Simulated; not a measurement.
# InF3 (R-3c): Se_F, q = −1

Aim: the structure, spin and electronic states of Se_F in InF3 (R-3c) with charge −1. The model is a cell of 64 host atoms with 1 F taken out and 1 Se put in.

Method: plane-wave PAW DFT, PBEsol; relaxation and single points of a defect supercell at fixed charge in a uniform background.

## 1. Starting point

The cell holds 64 atoms: 16 In, 47 F and 1 Se. Its edges and angles: a = 11.500 Å, b = 11.500 Å, c = 11.500 Å, α = 55.9°, β = 55.9°, γ = 55.9°. It derives from InF3 (space group R-3c). Nearest the centre at fractional (0.313, 0.437, 0.625): Se16 at 0.00 Å, In57 at 2.08 Å, In10 at 2.08 Å, F12 at 2.93 Å, F36 at 2.93 Å, F11 at 2.93 Å, F19 at 2.93 Å, F30 at 2.95 Å. The cell carries charge −1.

Screening for the image-charge correction: ε∞ = (2.34, 2.34, 2.39), ε0 = (6.02, 6.02, 6.89), from a response run on this crystal (DFPT, PBEsol) at that run's own cell.

The cell's shortest repeat is 10.8 Å.

## 2. Geometry, PBEsol

Random displacements of about 0.05 Å break the site symmetry at the start, so that the relaxation can reach a distorted minimum if there is one. Forces are taken at one point at (¼, ¼, ¼). The cell holds 1 electron more than the neutral one, with a uniform background that keeps it neutral on the whole.

qm1.relax/input.yaml reads:

```yaml
crystal:
  lattice:
    - [5.39353936, 3.1139614, 9.66800456]
    - [-5.39353936, 3.1139614, 9.66800456]
    - [0.0, -6.2279228, 9.66800456]
  atoms:
    - { symbol: In, position: [0.0, 0.0, 0.0] }
    - { symbol: In, position: [0.25, 0.25, 0.25] }
    - { symbol: F, position: [0.43667034, 0.125, 0.31332966] }
    - { symbol: F, position: [0.125, 0.31332966, 0.43667034] }
    - { symbol: F, position: [0.18667034, 0.06332966, 0.375] }
    - { symbol: F, position: [0.375, 0.18667034, 0.06332966] }
    - { symbol: F, position: [0.06332966, 0.375, 0.18667034] }
    - { symbol: F, position: [0.31332966, 0.43667034, 0.125] }
    - { symbol: In, position: [0.0, 0.0, 0.5] }
    - { symbol: In, position: [0.25, 0.25, 0.75] }
    - { symbol: F, position: [0.43667034, 0.125, 0.81332966] }
    - { symbol: F, position: [0.125, 0.31332966, 0.93667034] }
    - { symbol: F, position: [0.18667034, 0.06332966, 0.875] }
    - { symbol: F, position: [0.375, 0.18667034, 0.56332966] }
    - { symbol: F, position: [0.06332966, 0.375, 0.68667034] }
    - { symbol: Se, position: [0.31332966, 0.43667034, 0.625] }
    - { symbol: In, position: [0.0, 0.5, 0.0] }
    - { symbol: In, position: [0.25, 0.75, 0.25] }
    - { symbol: F, position: [0.43667034, 0.625, 0.31332966] }
    - { symbol: F, position: [0.125, 0.81332966, 0.43667034] }
    - { symbol: F, position: [0.18667034, 0.56332966, 0.375] }
    - { symbol: F, position: [0.375, 0.68667034, 0.06332966] }
    - { symbol: F, position: [0.06332966, 0.875, 0.18667034] }
    - { symbol: F, position: [0.31332966, 0.93667034, 0.125] }
    - { symbol: In, position: [0.0, 0.5, 0.5] }
    - { symbol: In, position: [0.25, 0.75, 0.75] }
    - { symbol: F, position: [0.43667034, 0.625, 0.81332966] }
    - { symbol: F, position: [0.125, 0.81332966, 0.93667034] }
    - { symbol: F, position: [0.18667034, 0.56332966, 0.875] }
    - { symbol: F, position: [0.375, 0.68667034, 0.56332966] }
    - { symbol: F, position: [0.06332966, 0.875, 0.68667034] }
    - { symbol: F, position: [0.31332966, 0.93667034, 0.625] }
    - { symbol: In, position: [0.5, 0.0, 0.0] }
    - { symbol: In, position: [0.75, 0.25, 0.25] }
    - { symbol: F, position: [0.93667034, 0.125, 0.31332966] }
    - { symbol: F, position: [0.625, 0.31332966, 0.43667034] }
    - { symbol: F, position: [0.68667034, 0.06332966, 0.375] }
    - { symbol: F, position: [0.875, 0.18667034, 0.06332966] }
    - { symbol: F, position: [0.56332966, 0.375, 0.18667034] }
    - { symbol: F, position: [0.81332966, 0.43667034, 0.125] }
    - { symbol: In, position: [0.5, 0.0, 0.5] }
    - { symbol: In, position: [0.75, 0.25, 0.75] }
    - { symbol: F, position: [0.93667034, 0.125, 0.81332966] }
    - { symbol: F, position: [0.625, 0.31332966, 0.93667034] }
    - { symbol: F, position: [0.68667034, 0.06332966, 0.875] }
    - { symbol: F, position: [0.875, 0.18667034, 0.56332966] }
    - { symbol: F, position: [0.56332966, 0.375, 0.68667034] }
    - { symbol: F, position: [0.81332966, 0.43667034, 0.625] }
    - { symbol: In, position: [0.5, 0.5, 0.0] }
    - { symbol: In, position: [0.75, 0.75, 0.25] }
    - { symbol: F, position: [0.93667034, 0.625, 0.31332966] }
    - { symbol: F, position: [0.625, 0.81332966, 0.43667034] }
    - { symbol: F, position: [0.68667034, 0.56332966, 0.375] }
    - { symbol: F, position: [0.875, 0.68667034, 0.06332966] }
    - { symbol: F, position: [0.56332966, 0.875, 0.18667034] }
    - { symbol: F, position: [0.81332966, 0.93667034, 0.125] }
    - { symbol: In, position: [0.5, 0.5, 0.5] }
    - { symbol: In, position: [0.75, 0.75, 0.75] }
    - { symbol: F, position: [0.93667034, 0.625, 0.81332966] }
    - { symbol: F, position: [0.625, 0.81332966, 0.93667034] }
    - { symbol: F, position: [0.68667034, 0.56332966, 0.875] }
    - { symbol: F, position: [0.875, 0.68667034, 0.56332966] }
    - { symbol: F, position: [0.56332966, 0.875, 0.68667034] }
    - { symbol: F, position: [0.81332966, 0.93667034, 0.625] }
  host:
    repeats: [2, 2, 2]
    atoms:
      - { symbol: In, position: [0.0, 0.0, 0.0] }
      - { symbol: In, position: [0.5, 0.5, 0.5] }
      # ... 6 more atoms of the perfect host
total_charge: -1
basis:
  ecutwfc: 420
  xc_grid: 2
hamiltonian:
  xc: pbesol
kpoints:
  mp_grid: { grid: [1, 1, 1], shift: [0.25, 0.25, 0.25] }
scf:
  occupations: { method: fixed }
  max_iter: 60
output:
  forces: true
  charged_corrections:
    epsilon: [2.34, 2.34, 2.39]
    static_epsilon: [6.02, 6.02, 6.89]
    defect_position: [0.31333, 0.43667, 0.625]
relax:
  f_tol: 0.02
  max_steps: 80
  random_displacement: { amplitude: 0.05, seed: 9400 }
checkpoint:
  write: "../qm1.relax.run"
  compress: false
  write_wavefunctions: true
  write_every: 100000
```

On the command line:

```console
> dft run input.yaml --threads 4 --pin off --max-ram 7536MiB --backend cpu --events-out ev --progress --plain --runs-dir out
```

Numbers of over 12 decimals in the logs are rounded to 6 here.

The log of the run:

```text
[... repeated set-up lines and file paths are left out, and long positions are rounded to six places ...]
Engine: dft, aarch64-unknown-linux-gnu
Pseudopotentials: kind: paw
Pseudopotential: In, paw, valence charge 13, recommended cutoff 420 eV (normal), In.paw
Pseudopotential: F, paw, valence charge 7, recommended cutoff 420 eV (normal), F.paw
Pseudopotential: Se, paw, valence charge 16, recommended cutoff 420 eV (normal), Se.paw
Functional definition: PBEsol
  exchange = pbesol_x
  correlation = pbesol_c
Crystal: 64 atoms, lattice volume = 974.261 Å³
Basis set: ecut = 420 eV, 19017 PW (Γ), exchange–correlation on 160×160×160 points (8 copies of the dense FFT grid, shifted against one another)
Bands: 341, of which v1, the nominal top of the filled ones, is band 277 counted from 1 (276 counted from 0)
Symmetry: 1 space group operations
k-points: 1
Non-local potential: In, projectors of the file, l = 0: 2, l = 1: 2, l = 2: 2, l = 3: 2
Non-local potential: F, projectors of the file, l = 0: 2, l = 1: 2, l = 2: 1
Non-local potential: Se, projectors of the file, l = 0: 2, l = 1: 2, l = 2: 3, l = 3: 1
PAW form: soft (Blöchl's): semilocal exchange-correlation on the pseudo side does not see the compensation charge
PAW frozen core: In, regenerated for the run's functional, and the local potential with it (the file was generated under x = pbe(κ = 0.804, μ = 0.219515), c = pbe(β = 0.066725))
PAW frozen core: F, regenerated for the run's functional, and the local potential with it (the file was generated under x = pbe(κ = 0.804, μ = 0.219515), c = pbe(β = 0.066725))
PAW frozen core: Se, regenerated for the run's functional, and the local potential with it (the file was generated under x = pbe(κ = 0.804, μ = 0.219515), c = pbe(β = 0.066725))
PAW one-centre angular grid: In, 590 points (default); XC on 64 Gauss nodes
PAW one-centre angular grid: F, 110 points (default); XC on 64 Gauss nodes
PAW one-centre angular grid: Se, 590 points (default); XC on 64 Gauss nodes
Initial density: superposition of atomic densities (neutral atoms scaled as one to the charged cell's electrons: chi_scale 0, normalization atom), corrected by the library's trained network
Initial wavefunctions: pseudopotential atomic-orbital guess
Functional: x = pbesol(κ = 0.804, μ = 0.123457), c = pbesol(β = 0.046)
SCF iter   1: F=—  HF=-131466.591575 eV  |F-HF|=—  |Δ(HF+E_count)|=         —  Δρ=2.02e-2  dr2=4.01e0  ethr=1.77e-3  ⟨swp⟩=5.0  Hψ=1021  notcnv=0  defer=62
preconditioner: auto → Resta (q_TF=auto, 2.483 Å⁻¹)  ε∞=3.4  [insulator: Δε(μ)=1.798 eV  Ē_g=17.864 eV  n_scr=264 (ndim 8)  ℏωp=27.7 eV  f_vac=0.216  ε∞_Penn≈3.4]
SCF iter   2: F=—  HF=-131465.426370 eV  |F-HF|=—  |Δ(HF+E_count)|=    1.17e0  Δρ=4.45e-3  dr2=4.16e-1  ethr=7.25e-4  ⟨swp⟩=2.0  Hψ=478  notcnv=0  defer=62
SCF iter   3: F=—  HF=-131465.328729 eV  |F-HF|=—  |Δ(HF+E_count)|=   9.76e-2  Δρ=1.87e-3  dr2=4.76e-2  ethr=7.50e-5  ⟨swp⟩=2.0  Hψ=649  notcnv=0  defer=62
SCF iter   4: F=—  HF=-131465.319800 eV  |F-HF|=—  |Δ(HF+E_count)|=   8.93e-3  Δρ=8.70e-4  dr2=7.47e-3  ethr=8.60e-6  ⟨swp⟩=2.0  Hψ=564  notcnv=0  defer=62
SCF iter   5: F=—  HF=-131465.319731 eV  |F-HF|=—  |Δ(HF+E_count)|=   6.91e-5  Δρ=3.18e-4  dr2=1.97e-3  ethr=1.35e-6  ⟨swp⟩=2.0  Hψ=564  notcnv=0  defer=62
SCF iter   6: F=—  HF=-131465.319485 eV  |F-HF|=—  |Δ(HF+E_count)|=   2.47e-4  Δρ=1.17e-4  dr2=1.40e-4  ethr=3.55e-7  ⟨swp⟩=2.0  Hψ=562  notcnv=0  defer=62
SCF iter   7: F=—  HF=-131465.319584 eV  |F-HF|=—  |Δ(HF+E_count)|=   9.94e-5  Δρ=8.65e-5  dr2=5.43e-5  ethr=2.53e-8  ⟨swp⟩=2.0  Hψ=562  notcnv=0  defer=62
SCF iter   8: F=-131465.319589 eV  HF=-131465.319586 eV  |F-HF|=2.75e-6  |Δ(HF+E_count)|=   2.34e-6  Δρ=1.47e-5  dr2=2.91e-6  ethr=1.81e-9  ⟨swp⟩=3.0  Hψ=1187  notcnv=0
SCF 1 converged in 8 iterations: F = -131465.319589 eV  dr2 = 2.91e-6
  greatest PAW one-centre occupation: 1.000 electrons in one spin orbital (limit 2), on the Se atom at site 15 (counted from 0), in its partial waves of l = 2
relax step   1: F+E_penalty+E_count = -131465.31958904 eV  Δ(F+E_penalty+E_count) = +0.000e0 eV  max|allowed force component| = 6.480e0 eV/Å  Δτ_max = 0.0000 Å  (8 SCF iters, dr2 threshold 1.00e-5 eV, accepted)
[... the SCF cycles and remarks between the steps are left out from here to the last step ...]
relax step   2: F+E_penalty+E_count = -131468.47586340 eV  Δ(F+E_penalty+E_count) = -3.156e0 eV  max|allowed force component| = 3.329e0 eV/Å  Δτ_max = 0.1948 Å  (8 SCF iters, dr2 threshold 1.00e-4 eV, accepted)
relax step   3: F+E_penalty+E_count = -131469.60776143 eV  Δ(F+E_penalty+E_count) = -1.132e0 eV  max|allowed force component| = 1.940e0 eV/Å  Δτ_max = 0.1949 Å  (6 SCF iters, dr2 threshold 1.00e-4 eV, accepted)
relax step   4: F+E_penalty+E_count = -131470.23336731 eV  Δ(F+E_penalty+E_count) = -6.256e-1 eV  max|allowed force component| = 8.622e-1 eV/Å  Δτ_max = 0.1919 Å  (6 SCF iters, dr2 threshold 1.00e-4 eV, accepted)
relax step   5: F+E_penalty+E_count = -131470.61241283 eV  Δ(F+E_penalty+E_count) = -3.790e-1 eV  max|allowed force component| = 4.225e-1 eV/Å  Δτ_max = 0.2000 Å  (6 SCF iters, dr2 threshold 1.00e-4 eV, accepted)
relax step   6: F+E_penalty+E_count = -131470.72736414 eV  Δ(F+E_penalty+E_count) = -1.150e-1 eV  max|allowed force component| = 1.486e-1 eV/Å  Δτ_max = 0.1762 Å  (6 SCF iters, dr2 threshold 3.53e-5 eV, accepted)
relax step   7: F+E_penalty+E_count = -131470.73087265 eV  Δ(F+E_penalty+E_count) = -3.509e-3 eV  max|allowed force component| = 5.504e-2 eV/Å  Δτ_max = 0.0205 Å  (6 SCF iters, dr2 threshold 2.73e-6 eV, accepted)
SCF iter   1: F=—  HF=-131470.733278 eV  |F-HF|=—  |Δ(HF+E_count)|=         —  Δρ=9.29e-4  dr2=3.78e-3  ethr=6.97e-6  ⟨swp⟩=5.0  Hψ=748  notcnv=0  defer=62
SCF iter   2: F=—  HF=-131470.732098 eV  |F-HF|=—  |Δ(HF+E_count)|=   1.18e-3  Δρ=3.90e-4  dr2=5.19e-4  ethr=6.83e-7  ⟨swp⟩=2.0  Hψ=595  notcnv=0  defer=62
SCF iter   3: F=—  HF=-131470.731989 eV  |F-HF|=—  |Δ(HF+E_count)|=   1.09e-4  Δρ=8.40e-5  dr2=3.13e-5  ethr=9.37e-8  ⟨swp⟩=2.0  Hψ=562  notcnv=0  defer=56
SCF iter   4: F=—  HF=-131470.731630 eV  |F-HF|=—  |Δ(HF+E_count)|=   3.59e-4  Δρ=3.49e-5  dr2=7.01e-6  ethr=5.65e-9  ⟨swp⟩=2.0  Hψ=562  notcnv=0  defer=56
SCF iter   5: F=—  HF=-131470.731631 eV  |F-HF|=—  |Δ(HF+E_count)|=   4.55e-7  Δρ=1.19e-5  dr2=1.23e-6  ethr=1.26e-9  ⟨swp⟩=2.0  Hψ=420  notcnv=0  defer=56
SCF iter   6: F=—  HF=-131470.731631 eV  |F-HF|=—  |Δ(HF+E_count)|=   1.15e-7  Δρ=4.57e-6  dr2=1.78e-7  ethr=2.22e-10  ⟨swp⟩=2.0  Hψ=562  notcnv=0  defer=56
SCF iter   7: F=-131470.731631 eV  HF=-131470.731631 eV  |F-HF|=6.11e-9  |Δ(HF+E_count)|=   3.11e-9  Δρ=1.42e-6  dr2=1.83e-8  ethr=1.81e-11  ⟨swp⟩=4.0  Hψ=920  notcnv=0
SCF 8 converged in 7 iterations: F = -131470.731631 eV  dr2 = 1.83e-8
relax step   8: F+E_penalty+E_count = -131470.73163103 eV  Δ(F+E_penalty+E_count) = -7.584e-4 eV  max|allowed force component| = 1.860e-2 eV/Å  Δτ_max = 0.0112 Å  (7 SCF iters, accepted)
NSCF: frozen V_eff on 1 k-points
the band table was solved once a step of the walk had ended and its energy, with any forces and stress, was formed, with the checks that follow a solve (1395 applications of the Hamiltonian). They found nothing against the state; [...]
SCF converged after 7 iterations
Free energy (F): -131470.731631 eV
Harris-Foulkes:  -131470.731631 eV  (|F-HF|=6.11e-9)
Internal energy: -131470.731631 eV  (E = F + TS)
E sigma→0 (E₀):  -131470.731631 eV
Fermi energy:    4.368568 eV
--- Per-component energies (eV) ---
  E_band       = -3650.443160
  E_kinetic    = 13727.489699
  E_local      = -54340.450194  (includes V_loc(G=0)·N_el)
  E_nonlocal   = 8864.071972
  E_hartree    = 21205.659997
  E_xc         = -7158.321635
  E_vxc        = -6395.853563  (∫ρ·V_xc dr)
  E_paw        = -76447.058326  (= ΣΔE_a)
  E_vpaw       = -7917.116151  (= ΣTr[D̂ρ^β])
  E_aug_tail   = 0.095700  (compensation charges beyond the density's cutoff)
  E_ewald      = -37328.996538
  E_core_change = 6.777694  (= ΣΔE_core)
  E_smearing   = -0.000000  (= −TS)
  E_closure    = -0.000000  (closes the sum)
  E_deformation_potential = -11.495155  (in the stress; not in F)
  Σ components = -131470.731631   (vs F -131470.731631, Δ=0.00e0)
--- Forces (eV/Å), atoms counted from 1 ---
  atom   1  In     0.00181887     0.00559820    -0.01304822
  atom   2  In    -0.00033670    -0.01183585     0.00608747
  [... 7 atoms left out ...]
  atom  10  In    -0.01373771     0.00883703     0.00058623
  atom  11  F      0.00820830    -0.00219797     0.00570351
  atom  12  F     -0.00573214    -0.00416219     0.00638713
  [... 1 atom left out ...]
  atom  14  F      0.00585352     0.00590770    -0.00218211
  atom  15  F      0.00190004    -0.00488888     0.00154847
  atom  16  Se     0.01222363     0.00137594     0.00220564
  [... 2 atoms left out ...]
  atom  19  F     -0.00199612     0.00902314    -0.00638123
  [... 10 atoms left out ...]
  atom  30  F      0.00055015     0.00613638     0.00058105
  [... 5 atoms left out ...]
  atom  36  F      0.00765666     0.00157558    -0.00596416
  [... 20 atoms left out ...]
  atom  57  In    -0.00968457    -0.01859576     0.00197855
  [... 7 atoms left out ...]
  max |Σ_I F_I| component: 2.40e-5 eV/Å
--- Charged-cell corrections in eV (Makov–Payne, q = -1.000 e, ε = [6.020, 6.020, 6.890]) ---
  F (periodic)     = -131470.731631  (uncorrected; the corrections below are reported, never added to it)
  E_corr1          = +0.333087  (monopole, q²α_M/2ε̄L, of the cell on which ε is isotropic)
  F Makov-Payne    = -131470.398544  (F + E_corr1; no measured alignment; for a localised charge, not one spread in a band: unchecked)
  no potential alignment in this run, which stands beside a crystal: run the host's input off dft write-host-input, and read the two finished runs by dft place-levels (neither reads a slab, a wire or a sheet, whose cell leaves a vacuum)
--- Band table (eV) ---
  k-point 0: bands = ["-41.5027", "-41.4986", "-41.3890", "-41.3609", [... 333 left out ...] "14.8346", "14.9186", "15.0225", "15.0884"]
--- Relaxed structure (8 steps of the walk, 8 accepted, 0 SCFs on fresh bases) ---
  F+E_penalty+E_count = -131470.73163103 eV   max|allowed force component| = 1.860e-2 eV/Å
  atoms:
    - { symbol: In, position: [0.004878, -0.001642, -0.001949] }
    - { symbol: In, position: [0.251393, 0.248587, 0.250626] }
    [... 7 atoms left out ...]
    - { symbol: In, position: [0.243885, 0.255206, 0.753475] }
    - { symbol: F, position: [0.436604, 0.120981, 0.815122] }
    - { symbol: F, position: [0.112816, 0.293004, 0.965428] }
    [... 1 atom left out ...]
    - { symbol: F, position: [0.374984, 0.183435, 0.565561] }
    - { symbol: F, position: [0.045334, 0.348667, 0.702037] }
    - { symbol: Se, position: [0.229311, 0.521010, 0.624866] }
    [... 2 atoms left out ...]
    - { symbol: F, position: [0.457355, 0.637571, 0.284446] }
    [... 10 atoms left out ...]
    - { symbol: F, position: [0.401637, 0.704876, 0.547902] }
    [... 5 atoms left out ...]
    - { symbol: F, position: [0.629287, 0.313666, 0.434789] }
    [... 20 atoms left out ...]
    - { symbol: In, position: [0.495131, 0.506443, 0.496320] }
    [... 7 atoms left out ...]
```

The job ended after 2.2 min (4 threads of Arm Neoverse V1, shared host; peak memory 2.2 GiB; 8.3 min of CPU time).

Relaxation path:

```tsv
step	energy less that of the first step (eV)	largest force component (eV/Å)
1	0.0000	6.4801
2	-3.1563	3.3293
3	-4.2882	1.9400
4	-4.9138	0.8622
5	-5.2928	0.4225
6	-5.4078	0.1486
7	-5.4113	0.0550
8	-5.4120	0.0186
```

The atoms that moved most (Å, from the sites as typed, ahead of the random displacement, the mean shift of all atoms taken out):

```tsv
atom	dx	dy	dz	length
Se16	-0.909	0.001	0.000	0.909
F15	0.044	-0.235	-0.282	0.370
F30	0.045	0.235	0.282	0.370
F19	0.043	0.282	0.040	0.288
F12	0.043	-0.281	-0.039	0.287
F29	-0.005	-0.144	0.218	0.262
F21	-0.002	0.144	-0.218	0.261
F20	-0.098	0.124	-0.050	0.165
```

The largest force component ends at 0.0186 eV/Å, within the tolerance of 0.02 eV/Å. The energy fell by 5.41 eV, counted from the randomly displaced start.

Neighbours of Se16 at the end:

```tsv
atom	distance (Å)
In10	2.490
In57	2.490
F20	2.923
F59	2.923
F30	3.133
F15	3.133
F21	3.169
F29	3.171
```

[end of part 1 of 2]

[Logs are printed without paths, hosts, clocks, repeated set-up lines and the standing remarks that a program may print on its own settings, such as how far it seeks lower states.]

[Hosts, paths, dates, database ids (printed as entryN), source tags and the programs' standing remarks are cut or masked in the printed files.]

[A defect's name tells the site on which it was built; relaxed atoms can leave that site.]

[For some hosts the program warned that the k-mesh of the response run may be too coarse for force constants and the static dielectric constant; such warnings are not shown here.]
